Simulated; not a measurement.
# The self-interstitial Al_i (8-fold void) in Al2O3 (R-3c) at charge 0, part 2 of 2

One charge state (0) of a self-interstitial in Al2O3 (R-3c), run in a cell of 80 host atoms with 1 Al put in.

Plane-wave PAW DFT, PBEsol; relaxation and single points of a defect supercell.

So far: Starting point; Relaxing the atoms, PBEsol.

### Step 3. Single point on the relaxed structure

Level of this step: plane-wave PAW DFT, PBEsol; single point of a neutral defect supercell on the structure relaxed with PBEsol.

The relaxed structure is kept and the sampling changed to a 2×2×2 shifted mesh. This run also reports how far each state near the gap is spread, and the spin density at the nuclei.

The sampling is now a 2×2×2 shifted mesh.

The input, q0_M1.point/input.yaml:

```yaml
crystal:
  checkpoint: "../q0_M1.relax.run"
  host: checkpoint
basis:
  ecutwfc: 420
  xc_grid: 2
hamiltonian:
  xc: pbesol
kpoints:
  mp_grid: { grid: [2, 2, 2], shift: [0.5, 0.5, 0.5] }
magnetization:
  spin_polarized: true
  initial_magnetization: 1
  spin_locking: { lock_magnetization: hard }
scf:
  occupations: { method: fermi_dirac, width: 0.01 }
  max_iter: 60
output:
  forces: true
  eigenvalues: true
  charged_corrections:
    epsilon: [3.3, 3.3, 3.26]
    static_epsilon: [9.72, 9.72, 11.81]
    defect_position: [0.494839, 0.495925, 0.009237]
  eigenstates: { localisation: true }
  populations: true
  efg: {}
checkpoint:
  read: "../q0_M1.relax.run"
  write: "../q0_M1.point.run"
  compress: false
  write_wavefunctions: false
  write_every: 100000
```

Started as:

```
$ dft run input.yaml --threads 8 --pin off --max-ram 22609MiB --backend cpu --events-out ev --progress --plain --runs-dir out
```

Numbers of over 12 decimals in the logs are rounded to 6 here.

What it wrote:

```text
[...]
crystal.checkpoint: the structure is that of <dir>, a `relax` run, at its step 15: its result, under pbesol at a charge of 0 e; 81 atoms read, 0 with a starting moment; crystal.structure_sha256 for this input is
[...]
Crystal: 81 atoms, lattice volume = 684.980 Å³
Basis set: ecut = 420 eV, 13367 PW (Γ), exchange–correlation on 144×144×144 points (8 copies of the dense FFT grid, shifted against one another)
Bands: 275, of which v1, the nominal top of the filled ones, is band 194 counted from 1 (193 counted from 0)
Symmetry: 1 space group operations
[...]
k-points: 4 of 8 (time reversal used)
[...]
Starting moments: Σ|m| = 1 μB on 81 of 81 sites; this step starts from the density that it was given
[...]
SCF iter   8: F=-44343.630281 eV  HF=-44343.630281 eV  |F-HF|=1.41e-9  |Δ(HF+E_count)|=  2.11e-10  Δρ=3.20e-7 (↑3.19e-7 ↓3.20e-7)  dr2=2.03e-9  dr2_m=2.27e-11  M=1.000 μB ∫|m|=1.010 μB  ethr=2.63e-12  ⟨swp⟩=3.0  Hψ=3792  notcnv=0
SCF 1 converged in 8 iterations: F = -44343.630281 eV  dr2 = 2.03e-9
[...]
SCF converged after 8 iterations
Stability checked in part: among states of this total moment the steps that led to this state did not find it unstable. No probe was made; neither looks for a lower state of another moment (fixed_total_moment; see scf.lower_state_search)
Magnetization: 1.0000 μB (194.0000 up, 193.0000 down)
Absolute magnetization: 1.0097 μB (∫|ρ↑−ρ↓|, with the PAW one-centre terms)
[...]
Per-site moments (μB) at R_I (Å): [(0.003121, 0.752836), (0.00325594, 0.766019), (0.00287815, 0.760248), [... 78 left out ...]
Free energy (F): -44343.630281 eV
[...]
Internal energy: -44343.630281 eV  (E = F + TS)
E sigma→0 (E₀):  -44343.630281 eV
Fermi energy:    14.582204 (↑ 15.132880, ↓ 13.581331) eV
[...]
--- Forces (eV/Å), atoms counted from 1 ---
  atom   1  Al     0.00819681     0.05051779     0.08326074
  atom   2  Al    -0.00313078     0.06370775    -0.04746875
  [... 7 atoms left out ...]
  atom  10  O     -0.00477024     0.00447345    -0.05246942
  [... 1 atom left out ...]
  atom  12  Al     0.00203336     0.00371002    -0.00156150
  [... 15 atoms left out ...]
  atom  28  O     -0.17094171     0.00181615    -0.09182259
  [... 7 atoms left out ...]
  atom  36  O      0.00014947     0.01258212    -0.05613903
  [... 10 atoms left out ...]
  atom  47  O      0.09239683    -0.14650283    -0.09275531
  [... 11 atoms left out ...]
  atom  59  O      0.00323873    -0.00304144    -0.04766304
  [... 3 atoms left out ...]
  atom  63  Al    -0.00046017    -0.00466655    -0.10339434
  [... 11 atoms left out ...]
  atom  75  O      0.08574280     0.15201006    -0.08552599
  [... 5 atoms left out ...]
  atom  81  Al     0.00333824    -0.00088038     0.19334857
  max |Σ_I F_I| component: 1.02e-5 eV/Å
--- PAW observables at the nuclei: V_zz in 10²¹ V/m², potentials from the cell's mean, atoms counted from 1 ---
  atom   1  Al V_zz =    -2.200750   η = 0.4625   by run symmetry: allowed
            electrostatic potential = -1232.042002 V   contact ρ = 10037.497786 e/Å³   contact ρ_s (e/Å³): all electrons +0.358730, valence +0.364450
  [... 16 lines on atoms farther from the defect left out ...]
  atom  10  O  V_zz =    -2.492084   η = 0.3867   by run symmetry: allowed
[...]
atom  12  Al V_zz =    -0.389979   η = 0.0745   by run symmetry: allowed
[...]
atom  28  O  V_zz =    -5.666546   η = 0.5772   by run symmetry: allowed
[...]
atom  36  O  V_zz =    -2.504512   η = 0.3827   by run symmetry: allowed
[...]
atom  47  O  V_zz =    -5.689270   η = 0.5517   by run symmetry: allowed
[...]
atom  59  O  V_zz =    -2.499178   η = 0.4049   by run symmetry: allowed
[...]
atom  63  Al V_zz =    -8.152486   η = 0.0148   by run symmetry: allowed
[...]
atom  75  O  V_zz =    -5.772365   η = 0.5656   by run symmetry: allowed
[...]
atom  81  Al V_zz =    -6.638780   η = 0.0151   by run symmetry: allowed
[...]
--- Band table (eV; the first three rows and the last of 8) ---
[...]
[... further k-points left out ...]
--- Löwdin populations: 81 sites ---
  site symbol       q [e]    m [muB]
     0     Al      1.7412     0.0168
     1     Al      1.7460     0.0151
  [... 7 atoms left out ...]
     9      O      6.7486     0.0126
  [... 1 atom left out ...]
    11     Al      1.7722     0.0147
  [... 15 atoms left out ...]
    27      O      6.7978     0.0063
  [... 7 atoms left out ...]
    35      O      6.7486     0.0126
  [... 10 atoms left out ...]
    46      O      6.7984     0.0063
  [... 11 atoms left out ...]
    58      O      6.7484     0.0125
  [... 3 atoms left out ...]
    62     Al      2.1810     0.0346
  [... 11 atoms left out ...]
    74      O      6.7988     0.0063
  [... 5 atoms left out ...]
    80     Al      2.1234     0.0336
  spilling = 0.008293 (of n_electrons = 387.000000)
```

Elapsed: 87 s, on 8 threads of Arm Neoverse V2, shared host; peak memory 6.6 GiB.

Under PBEsol at a 2×2×2 shifted mesh the largest force component on this structure is 0.19 eV/Å, so it isn't at rest in these settings.

States next to the filling edge at the first k-point, on the run's own zero (eigenstates.tsv). The participation number counts the atoms that a state is spread over, of 81; bands count from 0.

```tsv
spin	band	energy (eV)	occupation	participation	largest share on	share
down	187	7.499	1.00	29.9	O39	0.08
down	188	7.552	1.00	33.1	O29	0.06
down	189	7.572	1.00	36.4	O6	0.05
down	190	7.859	1.00	13.6	O15	0.17
down	191	7.874	1.00	13.1	O17	0.16
down	192	12.798	1.00	7.3	Al63	0.25
down	193	14.217	0.00	72.1	Al63	0.03
down	194	15.455	0.00	71.1	Al81	0.03
down	195	16.307	0.00	34.6	Al81	0.07
down	196	16.351	0.00	29.8	Al63	0.08
down	197	16.390	0.00	55.0	Al81	0.04
up	188	7.539	1.00	33.0	O29	0.06
up	189	7.559	1.00	36.4	O6	0.05
up	190	7.846	1.00	13.6	O15	0.17
up	191	7.861	1.00	13.0	O17	0.16
up	192	12.742	1.00	7.2	Al63	0.25
up	193	14.160	1.00	72.1	Al63	0.03
up	194	15.406	0.00	71.1	Al81	0.03
up	195	16.267	0.00	35.1	Al81	0.07
up	196	16.314	0.00	30.4	Al63	0.08
up	197	16.341	0.00	53.2	Al64	0.05
up	198	16.475	0.00	35.8	Al64	0.09
```

Löwdin populations of the atoms near the centre, and their excess over far atoms of the same element, which can also hold differences between inequivalent host sites (the log counts sites from 0):

```tsv
atom	distance from the centre (Å)	electrons	excess
Al81	0.22	2.123	0.383
O10	1.78	6.749	-0.035
O59	1.82	6.748	-0.035
O36	1.88	6.749	-0.035
O47	2.16	6.798	0.015
Al12	2.21	1.772	0.032
O28	2.23	6.798	0.015
O75	2.29	6.799	0.016
```

The atoms' spheres hold 0.44 of the 1 μB, none over 0.02 μB.

Isotropic hyperfine couplings from the contact spin densities (Fermi contact term with core polarisation, no dipolar part), the largest:

```tsv
atom	isotope	distance from the centre (Å)	contact spin density (e/Å³)	A (MHz)
Al61	27Al	5.48	0.717	123.9
Al73	27Al	3.74	0.615	106.3
Al43	27Al	3.65	0.604	104.4
Al23	27Al	3.66	0.604	104.3
Al64	27Al	4.80	0.566	97.8
Al11	27Al	4.74	0.543	93.7
Al12	27Al	2.21	0.518	89.5
O69	17O	4.27	0.944	-84.8
O66	17O	4.16	0.937	-84.2
O70	17O	4.17	0.936	-84.1
```

From the caveats of place-levels on the PBEsol run of this state at a 2×2×2 shifted mesh, each cut to its opening words:

- charge 0 (1 μB): its alignment with the host at atomic sites is doubtful: the mean over the far sites moves by -0.0681 eV from their farther parts to their nearer, more than [...]
- charge 0 (1 μB): its displacements don't fall off away from the defect: farther atoms stand 0.024 Å off the host's places
- charge 0 (1 μB): its moments are held at its close (magnetization.spin_locking), by a field of 0.365 eV a Bohr magneton, and its energy and levels are of the state that this [...]

### Step 4. What came out

| Quantity | Value |
| --- | --- |
| charge | 0 |
| total moment | 1.00 μB, locked in the input |
| energy gained in the first finished relaxation of this state as set up | 8.86 eV, from the start as set up |
| largest displacement from the places given at the start | 0.46 Å |
| neighbours of Al81 | O 1.94, O 1.95, O 1.96, O 2.12, O 2.14, O 2.16, Al 2.18 Å |
| states at the filling edge | highest filled above lowest empty |

In words: At charge 0 the cell relaxes by 8.86 eV from its start (a figure that depends in part on that start) in its first finished relaxation; after the last one (PBEsol) atoms stand up to 0.46 Å from the places given at the start. place-levels (PBEsol) holds charge 0 at 1 μB, and puts (+1/0) at 5.50 eV (with band filling) (no change of the lowest state) above the valence top, with a gap of 6.03 eV. The energy fell by 8.859 eV from the randomly displaced start; against the sites as typed, Al63 ends farthest off, by 0.46 Å, once the mean shift is taken out. Under PBEsol at a 2×2×2 shifted mesh, the highest filled level lies above the lowest empty one, over k-points or spin channels, under a smearing of 0.01 eV. Under PBEsol the spin or a carrier reads as spread out; as far as it is, those hyperfine couplings shrink as the cell grows and aren't those of a centre alone. What this leaves open: PBEsol makes the gap too small and tends to spread out bound carriers; force components of up to 0.19 eV/Å remain in a run at the final settings.

[Logs are printed without paths, hosts, clocks, repeated set-up lines and the standing remarks that a program may print on its own settings, such as how far it seeks lower states.]

[Hosts, paths, dates, database ids (printed as entryN), source tags and the programs' standing remarks are cut or masked in the printed files.]

[A defect's name tells the site on which it was built; relaxed atoms can leave that site.]

[For some hosts the program warned that the k-mesh of the response run may be too coarse for force constants and the static dielectric constant; such warnings are not shown here.]
